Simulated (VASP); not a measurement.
# Coulomb pairing of oppositely charged defects on the In sites of InP at 290 K

## Problem

Zinc-blende InP contains two kinds of point defect on its In sites, one fixed with effective charge $+e$ or $-e$, the other mobile with the opposite charge. They may be a donor and an acceptor, or an aliovalent impurity and a singly charged vacancy. An isolated charged centre scatters carriers through a long-ranged field, whereas a close pair acts only as a dipole. Anyone who interprets the mobility of compensated material therefore needs the share of defects that are paired.

Both defects are present at the same total concentration $c$, and equilibrium at temperature $T$ is assumed.

| quantity | symbol | value | unit | origin |
| --- | --- | --- | --- | --- |
| static dielectric constant (geometric mean) | $\varepsilon$ | 13.41 | – | computed [1] |
| distance to the nearest In sites | $d_1$ | 4.121 | Å | from the cell |
| number of these sites | $z_1$ | 12 | – | from the cell |
| density of In sites | $N_0$ | 2.02×10²² | cm⁻³ | from the cell |
| concentration of each partner | $c$ | 1.00×10¹⁶ | cm⁻³ | chosen condition |
| temperature | $T$ | 290 | K | chosen condition |

[1] Computed: VASP 6.6.1, plane waves and PAW, Kohn-Sham DFT, LDA.

Constants: $e^2/4\pi\varepsilon_0$ = 14.4 eV Å; $k_B$ = 8.6173×10⁻⁵ eV/K.

The dielectric constant is computed, not measured. The starting structure came from the Crystallography Open Database.

1. Find the binding energy and the association constant when only the twelve nearest In sites count as paired.
2. What share of the defects is then paired?
3. At what temperature would half of them be paired?
4. How do the association constant and the paired share change when all shells inside the Bjerrum distance are counted?

## Solution

### Binding and association in the nearest shell

The defects are treated as point charges in a continuous medium, so at separation $r$ their binding energy is

$$E(r)=\frac{e^2}{4\pi\varepsilon_0\,\varepsilon\,r}.$$

For the nearest In sites,

$$E_1=\frac{14.4\ \text{eV Å}}{13.41\times4.121\ \text{Å}}=0.2606\ \text{eV}.$$

The thermal energy is

$$k_BT=8.6173\times10^{-5}\ \text{eV/K}\times290\ \text{K}=0.02499\ \text{eV}.$$

Let $[A]$ and $[B]$ be the concentrations of unpaired defects. Far from any $A$, an In site holds a $B$ with probability $[B]/N_0$. At a site in shell $i$ around an $A$, this probability is raised by the factor $\exp(E_i/k_BT)$, provided that occupation stays dilute and pairing does not change the vibrational entropy. Summing over the $z_i$ sites of each shell gives the law of mass action,

$$\frac{[AB]}{[A][B]}=K,\qquad K=\frac{1}{N_0}\sum_i z_i\,e^{E_i/k_BT}.$$

With the first shell alone,

$$K_1=\frac{12}{2.02\times10^{22}\ \text{cm}^{-3}}\exp\!\left(\frac{0.2606}{0.02499}\right)=2.01\times10^{-17}\ \text{cm}^3.$$

### The paired share

If a share $p$ of each partner is paired, then $[AB]=pc$ and $[A]=[B]=(1-p)c$. Mass action becomes

$$\frac{p}{(1-p)^2}=Kc,\qquad p=1-\frac{2}{1+\sqrt{1+4Kc}}.$$

Here

$$K_1c=2.01\times10^{-17}\ \text{cm}^3\times1.00\times10^{16}\ \text{cm}^{-3}=0.201,$$

$$p_1=1-\frac{2}{1+\sqrt{1+4\times0.201}}=1-\frac{2}{1+1.343}=0.146.$$

### The temperature of half pairing

Setting $p=1/2$ requires $K_1c=2$. With $\varepsilon$ held constant, solving for the temperature gives

$$T_{1/2}=\frac{E_1}{k_B\ln\!\left(2N_0/z_1c\right)}=\frac{0.2606\ \text{eV}}{8.6173\times10^{-5}\ \text{eV/K}\times\ln(3.367\times10^{5})}=238\ \text{K}.$$

This lies below 290 K, as it must when less than half is paired there.

### The outer shells

In a continuum, the number of partners at distance $r$ is weighted by $r^2\exp[E(r)/k_BT]$. This weight falls at first because the attraction weakens, then rises because the volume grows. Its minimum is the usual border between paired and free defects:

$$r_B=\frac{e^2}{8\pi\varepsilon_0\varepsilon k_BT}=\frac{14.4\ \text{eV Å}}{2\times13.41\times0.02499\ \text{eV}}=21.5\ \text{Å}.$$

The fuller calculation sums $z_i\exp(E_i/k_BT)$ over all In sites inside $r_B$, divides by $N_0$, and puts the resulting $K$ into the same equation for $p$. The first shells contribute as follows.

First shells (from the lattice of the cell):

| r (Å) | sites | E (eV) | z exp(E/kT) |
| --- | --- | --- | --- |
| 4.12 | 12 | 0.261 | 4.06×10⁵ |
| 5.83 | 6 | 0.184 | 9530 |
| 7.14 | 24 | 0.150 | 9860 |
| 8.24 | 12 | 0.130 | 2210 |
| 9.22 | 24 | 0.116 | 2540 |
| 10.1 | 8 | 0.106 | 563 |

The third shell slightly outweighs the second, because its 24 sites make up for the weaker binding. Together these two add about 5 % to the first shell.

| quantity | model | reference value | unit | model less reference |
| --- | --- | --- | --- | --- |
| association constant | 2.01×10⁻¹⁷ | 2.19×10⁻¹⁷ (a) | cm³ | −1.8×10⁻¹⁸ (−8.2 %) |
| paired share | 0.146 | 0.156 (a) | – | −0.010 (−6.4 %) |

(a) Sum over all lattice sites inside the Bjerrum distance.

With the computed $\varepsilon$, about 15 % of the defects are paired in the nearest shell, and about 16 % when all shells inside the Bjerrum distance count. The shortfall of the simple estimate is entirely the omitted sites. Roughly half of it comes from the second and third shells, the rest from the many weakly bound sites farther out. Both shares rest on a dielectric constant that was computed on a coarse k mesh and is not shown to be converged. A change of 10 % in it would move them far more than the outer shells do.

### How far the result can be trusted

Both calculations use the same Coulomb law and the same $\varepsilon$, so their agreement tests only the neglect of outer shells. The larger doubts lie in what they share.

**Short-range binding.** At 4 Å the macroscopic dielectric constant is only a guide. Strain, chemical bonding and incomplete screening can shift the true binding by tenths of an eV. A shift of only 0.1 eV changes $K_1$ by a factor of about 50, which takes the paired share from below 1 % to roughly three quarters. It also moves $T_{1/2}$ by about 90 K.

**Dielectric constant.** The exponent $E_1/k_BT$ is about 10 and varies as $1/\varepsilon$. An error of 10 % in $\varepsilon$ therefore changes $K_1$ by about a factor of three, which roughly doubles or halves the paired share. It also moves $T_{1/2}$ by about a tenth. The value used here comes from a convergence run with the k mesh halved along each axis. No result on the full mesh is given, so neither the size nor the sign of the mesh error is known here. LDA commonly makes the electronic part of $\varepsilon$ too large, which by itself would make the pairing computed here too weak. No measured $\varepsilon$ is used as a check.

**Screening by other charges.** Over a screening length $\lambda$, the factor $1/r$ becomes $e^{-r/\lambda}/r\approx1/r-1/\lambda$ for $r\ll\lambda$. Every close shell then loses about the same energy. For $\lambda$ of roughly 300 Å, a plausible size at this defect density, the loss is a little over a tenth of $k_BT$. It lowers $K$ by about as much as the outer shells raise it.

**Equilibrium.** Substitutional defects on the In sites of InP are practically immobile at room temperature. A real sample keeps the distribution from the higher temperature at which motion stopped. At twice the present temperature the exponent is halved, and the nearest shell holds only about 0.1 % of the defects. The Bjerrum distance is halved too, but the outer shells still inside it add more than half as much again. Even so, the paired share stays well below 1 %.

### Use in an experiment

In a mobility analysis, $1-p$ gives the share of defects that still scatter as isolated charges. If that share may be wrong by about a tenth, $K$ must be known to within a factor of two, and the binding energy to about 0.02 eV. The point-charge model cannot promise this, so its 15 % should not be used as a correction to measured data.

The relation is more useful in reverse. Suppose a sample of known concentration is annealed at a known temperature until it reaches equilibrium, then cooled fast enough to keep that distribution. The paired share measured afterwards gives $K$ at the anneal temperature. This $K$ includes every shell that the measurement registers as paired, and a hot anneal gives the outer shells more weight. At twice 290 K, counting their pairs as nearest neighbours would overstate the binding by a little under half of $k_BT$. Either their part is subtracted, or the measurement must register nearest neighbours alone. A factor of two in the nearest-shell $K$ then costs about $0.7\,k_BT$ in energy, with $T$ the anneal temperature.

The share must also be large enough to measure. After such a hot anneal, at the concentration chosen here, the model pairs far less than 1 %. Unless the true binding is much stronger, the sample then needs a higher concentration, or a cooler anneal that still reaches equilibrium. Under these conditions even a rough value of $K$ can narrow down the short-range binding that the Coulomb estimate leaves open.

Wall times in the study that this comes from, which may hold more runs than are used here (VASP, LDA, InP, 2 atoms, cutoff 450 eV), all on 8 MPI ranks of Intel Xeon 6975P-C (Granite Rapids), shared host:

| run | k-mesh | runs | wall time |
| --- | --- | --- | --- |
| cell relaxation | 10×10×10 | 2 | 4.6 to 5.8 s each |
| DFPT phonons and dielectric response | 5×5×5 | 1 | 25 s |
